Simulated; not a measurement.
# V_N in GaN (F-43m), charge +1, part 2 of 2

One charge state (+1) of a vacancy in GaN (F-43m), run in a cell of 36 host atoms with 1 N taken out.

Plane-wave PAW DFT, r2SCAN; relaxation and single points of a defect supercell at fixed charge in a uniform background.

So far: Set-up; Relaxing the atoms, r2SCAN.

### Step 3. Levels and charges at this geometry

Level of this step: plane-wave PAW DFT, r2SCAN; single point of a charged defect supercell on the structure relaxed with r2SCAN; PAW set soft_1.

Defect states can disperse in a cell of this size, so the energy is taken again at a 2×2×2 shifted mesh, on the relaxed structure. This run also reports how far each state near the gap is spread.

The sampling is now a 2×2×2 shifted mesh.

File qp1.point/input.yaml:

```yaml
crystal:
  checkpoint: "../qp1.relax.run"
  host: checkpoint
total_charge: 1
basis:
  ecutwfc: 500
  xc_grid: 2
hamiltonian:
  xc: r2scan
  pseudopotentials: { kind: paw, paw: { folder: soft_1 } }
kpoints:
  mp_grid: { grid: [2, 2, 2], shift: [0.5, 0.5, 0.5] }
scf:
  occupations: { method: fermi_dirac, width: 0.01 }
  max_iter: 100
output:
  forces: true
  eigenvalues: true
  charged_corrections:
    epsilon: 6.0
    static_epsilon: 10.56
    defect_position: [0.625, 0.416667, 0.416667]
  eigenstates: { localisation: true }
  populations: true
  band_densities: [{ bands: [v1, v1] }, { bands: [c1, c1] }]
  write_density: true
  write_potential: true
  volumetric_format: npy
  elf: true
checkpoint:
  read: "../qp1.relax.run"
  write: "../qp1.point.run"
  compress: false
  write_wavefunctions: false
  write_every: 100000
```

Command:

```console
> dft run input.yaml --threads 4 --pin off --max-ram 7536MiB --backend cpu --events-out ev --progress --plain --runs-dir out
```

Numbers of over 12 decimals in the logs are rounded to 6 here.

Log:

```text
[...]
crystal.checkpoint: the structure is that of <dir>, a `relax` run, at its step 7: its result, under r2scan at a charge of 1 e; 35 atoms read, 0 with a starting moment; crystal.structure_sha256 for this input is
[...]
Crystal: 35 atoms, lattice volume = 409.569 Å³
Basis set: ecut = 500 eV, 10411 PW (Γ), exchange–correlation on 96×144×144 points (8 copies of the dense FFT grid, shifted against one another)
Bands: 194, of which v1, the nominal top of the filled ones, is band 159 counted from 1 (158 counted from 0)
Symmetry: 1 space group operations
[...]
k-points: 4 of 8 (time reversal used)
[...]
SCF iter   8: F=-74797.782501 eV  HF=-74797.782500 eV  |F-HF|=3.27e-9  |Δ(HF+E_count)|=   1.19e-8  Δρ=1.73e-6  dr2=9.82e-9  dr2_τ=5.09e-10  ethr=3.14e-11  ⟨swp⟩=8.0  Hψ=4417  notcnv=0
SCF 1 converged in 8 iterations: F = -74797.782501 eV  dr2 = 9.82e-9
[...]
SCF converged after 8 iterations
Free energy (F): -74797.782501 eV
[...]
Internal energy: -74797.782501 eV  (E = F + TS)
E sigma→0 (E₀):  -74797.782501 eV
Fermi energy:    10.654877 eV
[...]
--- Forces (eV/Å), atoms counted from 1 ---
  atom   1  Ga     0.03371809     0.02028895     0.02040684
  atom   2  N     -0.04924618    -0.01464634    -0.01564426
  [... 1 atom left out ...]
  atom   4  N     -0.02841010     0.06153313     0.08559983
  [... 3 atoms left out ...]
  atom   8  N     -0.02940119     0.08458984     0.06233967
  atom   9  Ga    -0.07050989    -0.03730784    -0.03805383
  [... 2 atoms left out ...]
  atom  12  N      0.03364792    -0.07005692    -0.10498896
  [... 9 atoms left out ...]
  atom  22  N      0.03322145    -0.19029875    -0.18115989
  [... 1 atom left out ...]
  atom  24  N     -0.04433793    -0.01333921    -0.02067004
  [... 2 atoms left out ...]
  atom  27  Ga    -0.01311720     0.02614005     0.02600581
  atom  28  Ga    -0.01702464    -0.01752187    -0.05402591
  atom  29  N      0.00460414     0.16031959     0.21007628
  [... 2 atoms left out ...]
  atom  32  Ga    -0.01742454    -0.05245866    -0.01683459
  [... 3 atoms left out ...]
  max |Σ_I F_I| component: 3.71e-3 eV/Å
--- Charged-cell corrections in eV (Makov–Payne, q = +1.000 e, ε = 6.000 of the electrons, 10.560 with the ions) ---
[...]
E_corr1          = +0.453130  (monopole, q²α_M/2εL)
  F Makov-Payne    = n/a  (the rows are of the electrons' constant alone; dft place-levels tells what screens the charge)
[...]
--- Band table (eV) ---
[...]
[... further k-points left out ...]
--- Löwdin populations: 35 sites ---
  site symbol       q [e]
     0     Ga     12.1441
     1      N      5.7917
  [... 1 atom left out ...]
     3      N      5.7792
  [... 3 atoms left out ...]
     7      N      5.7791
     8     Ga     12.3112
  [... 2 atoms left out ...]
    11      N      5.7794
  [... 9 atoms left out ...]
    21      N      5.7760
  [... 1 atom left out ...]
    23      N      5.7797
  [... 2 atoms left out ...]
    26     Ga     12.3066
    27     Ga     12.2899
    28      N      5.7769
  [... 2 atoms left out ...]
    31     Ga     12.2898
  [... 3 atoms left out ...]
  spilling = 0.001588 (of n_electrons = 318.000000)
--- Band densities, each state counted as filled ---
  window                                       electrons  max residual (eV)  cut levels
  bands: [v1, v1]                               2.000000             3.3e-9           0
  bands: [c1, c1]                               2.000000             4.6e-4           0
```

It took 45 s on 4 threads of Arm Neoverse V1, shared host; peak memory 2.2 GiB.

In the SCF lines HF is the Harris–Foulkes energy and dr2 the Hartree energy of the density residual, in eV; the loop may stop once dr2 is under the threshold and the program's other checks hold. Hψ counts applications of the Hamiltonian.

Under r2SCAN at a 2×2×2 shifted mesh the largest force component on this structure is 0.21 eV/Å, so it isn't at rest in these settings.

From eigenstates.tsv, first k-point; energies on the run's zero. The participation number counts the atoms that a state is spread over, of 35; bands count from 0.

```
spin  band  energy (eV)  occupation  participation  largest share on  share
both   153        8.335        2.00           18.3               N18   0.10
both   154        8.372        2.00           19.8                N6   0.08
both   155        8.529        2.00           19.4                N2   0.09
both   156        8.776        2.00           19.4              Ga27   0.09
both   157        8.886        2.00           21.8               N18   0.07
both   158        9.036        2.00           19.2                N6   0.10
both   159       12.250        0.00           12.8               Ga9   0.16
both   160       12.703        0.00           15.4               Ga9   0.13
both   161       12.908        0.00            8.9              Ga28   0.21
both   162       12.989        0.00           22.9              Ga27   0.13
both   163       14.459        0.00           33.2              Ga21   0.04
```

Under r2SCAN at the first k-point of a 2×2×2 shifted mesh, the highest filled state is spread over 19 of 35 atoms, and the lowest empty one, 3.21 eV above it, is spread over 13 of 35 atoms.

Löwdin populations of the atoms near the centre, and their excess over far atoms of the same element, which can also hold differences between inequivalent host sites (the log counts sites from 0):

```
atom  distance from the centre (Å)  electrons  excess
 Ga9                          1.95     12.311   0.168
Ga27                          1.97     12.307   0.163
Ga28                          1.98     12.290   0.146
Ga32                          1.99     12.290   0.146
  N4                          3.15      5.779  -0.012
  N8                          3.16      5.779  -0.012
 N22                          3.16      5.776  -0.015
 N29                          3.16      5.777  -0.014
```

Smooth density of the highest filled band in the bc plane at fractional x = 0.625, through the centre, with atoms of N within 0.45 Å of it.

Ten steps, logarithmic in the rise over the least value, from '_' (0.00 Å⁻³) to '@' (0.11 Å⁻³), each cell a mean:
```
__..::--==--::..::::--==++++--..________::==++++--....
....__..........::::::::--::::____....____..::::::..::
==--..________..--====--::..____..::--::..______..::==
****==..______::==**##**==::____..==++++--..____..--++
%%@@##--......::==##@@@@**==..__..==**%%**::______::++
**@@%%**==--::::--**%%@@%%++::____::++####++--..__..--
::==##@@##++::..::==##@@@@**==..____::==##%%**==..____
__::++####++::....::==##%%##==::____..::==****==::____
__..::====--::--==--::--==++==::....____..--==--::..__
............--++****++==::::::........______....______
----::..__..==**######**++--____::----::..________..::
++++==--__::==**##%%%%####++--..::==++++==--......::==
##%%##**--..==**##%%%%%%%%##++--::++##%%##**==::::--++
##@@%%@@**::--**##%%%%%%%%%%##++----##@@%%@@##==::--++
**%%%%@@%%++--++##%%%%%%%%%%%%##++::++##%%@@%%**==::==
--++****##++----++##%%%%%%%%%%##**--::==**####**==::::
::::----====--..--++############++==..::--======--::::
....____..::::::..::==++****++++==--....::::::........
--::..____....::------::--------::::----::....____..::
++++--..______::==****++::..____..==****==::______::==
**%%##--..____..--**@@@@**--..__::==##@@##--..____..==
++####**==::__..--**%%%%%%++--....--**%%%%**==::____::
::==##%%##==....::++%%@@@@##==::....--==%%@@%%++::....
..::++****==::..::--**##%%**==::..__..::++%%##**--..__
```
Columns run along b (9.5 Å), rows up along c (9.5 Å). Atoms in or near the plane, at fractional coordinates: N at (0.08, 0.08), N at (0.08, 0.42), N at (0.08, 0.75), N at (0.42, 0.08), N at (0.42, 0.75), N at (0.75, 0.08), N at (0.75, 0.42), N at (0.75, 0.75).

Smooth density of the lowest empty band in the bc plane at fractional x = 0.625, through the centre, with atoms of N within 0.45 Å of it.

Ten even steps from '0' (0.01 × 1e-2 Å⁻³) to '9' (8.23 × 1e-2 Å⁻³), each cell a mean:
```
000000000000000000000001111
100000000110000000000001111
000000000000000000000000111
000000000011000000000000000
001100000134100000011000000
003610000276300000011100000
003830000069300000011100000
000210122102200000000000000
000000245420000000000000000
000001357763100000000000000
000001247875210000000000000
000000124554321000000000000
013200122222222100111100000
015910133100134320275510000
013830145310136751069520010
000210035642136874102210010
000000014553225775200000000
000000001233223454200000000
000000000001111221000000000
000000000010000000000000000
001000000266200000155100000
011100000148610000157300000
001100000011110000000000000
000000000000000000000000100
```
Columns run along b (9.5 Å), rows up along c (9.5 Å). Atoms in or near the plane, at fractional coordinates: N at (0.08, 0.08), N at (0.08, 0.42), N at (0.08, 0.75), N at (0.42, 0.08), N at (0.42, 0.75), N at (0.75, 0.08), N at (0.75, 0.42), N at (0.75, 0.75).

Valence density in the bc plane at fractional x = 0.625, through the centre, with atoms of N within 0.45 Å of it. It is the smooth field of the valence electrons, not physical close to the nuclei.

Ten even steps from '0' (0.1 e/Å³) to '9' (3.3 e/Å³), each cell a mean:
```
210110123210110123211110123
110000001110000001210000001
110000000110000000110000000
221000001221000001221000001
376300001476200001476300001
389820001499720001399820001
259951101259951001259951101
123431122123431112123431122
211111123211110113211110123
110000001100000001110000001
110000000000000000110000000
221000000000000001221000001
377300000000000001476200001
389830000000000001389720000
159951100000000001259941000
113431121100000012123431112
210110123200000013211110113
110000001110000001210000001
110000000110000001110000000
221000001221000001221000001
476300001476300001476300001
389830001389830001399820001
259951101259951101259941001
123431122113431112123431122
```
Columns run along b (9.5 Å), rows up along c (9.5 Å). Atoms in or near the plane, at fractional coordinates: N at (0.08, 0.08), N at (0.08, 0.42), N at (0.08, 0.75), N at (0.42, 0.08), N at (0.42, 0.75), N at (0.75, 0.08), N at (0.75, 0.42), N at (0.75, 0.75).

From the caveats of place-levels on the r2SCAN run of this state at a 2×2×2 shifted mesh, each cut to its opening words:

- charge +1: it parts from the run at its places by a charge that spreads by about 1.4 Å along one vector (1.3 Å or more is wide), by its potential at epsilon 6, taken for [...]
- charge +1: the host's ions (past the first shell or, of a walk that freed a part, those that it held) aren't shown at rest: they stand up to 0.025 Å off their sites, 0.78 [...]
- charge +1: its displacements don't fall off away from the defect: farther atoms stand 0.012 Å off the host's places

### Step 4. Results

* charge: +1
* total moment: none, the run has no spin polarisation
* energy gained in the first finished relaxation of this state as set up: 0.84 eV, from the randomly displaced start
* largest displacement from the ideal sites: 0.04 Å
* atoms nearest to the centre: Ga 1.95, Ga 1.97, Ga 1.98, Ga 1.99, N 3.15, N 3.16, N 3.16, N 3.16, N 3.16, N 3.17, N 3.17, N 3.17, N 3.17, N 3.17 Å
* highest filled state at the first k-point: spread over 19 of 35 atoms
* lowest empty state at the first k-point: 3.21 eV above it, spread over 13 of 35 atoms

In words: At charge +1 the cell relaxes by 0.84 eV from its start (a figure that depends in part on that start) in its first finished relaxation; after the last one (r2SCAN) atoms stand up to 0.04 Å from the ideal sites; at the first k-point the highest filled state is spread over 19 of 35 atoms and the lowest empty one lies 3.21 eV above it. place-levels (r2SCAN) holds charge +1 at 0 μB, and puts (+2/+1) at -0.06 eV (with band filling) and (+1/0) at 2.43 eV above the valence top, with a gap of 2.16 eV. The energy fell by 0.837 eV from the randomly displaced start; against the sites as typed, Ga32 ends farthest off, by 0.04 Å, once the mean shift is taken out. Against a neutral run at the same places, place-levels reads the difference in charge as wide (1.39 Å where it is widest against the cell, wide from 1.35 Å); the carrier so read can be that of either run. Limits: the images are only 6.4 Å apart; r2SCAN makes the gap too small and tends to spread out bound carriers; force components of up to 0.21 eV/Å remain in a run at the final settings.

[Logs are printed without paths, hosts, clocks, repeated set-up lines and the standing remarks that a program may print on its own settings, such as how far it seeks lower states.]

[Hosts, paths, dates, database ids (printed as entryN), source tags and the programs' standing remarks are cut or masked in the printed files.]

[A defect's name tells the site on which it was built; relaxed atoms can leave that site.]

[For some hosts the program warned that the k-mesh of the response run may be too coarse for force constants and the static dielectric constant; such warnings are not shown here.]
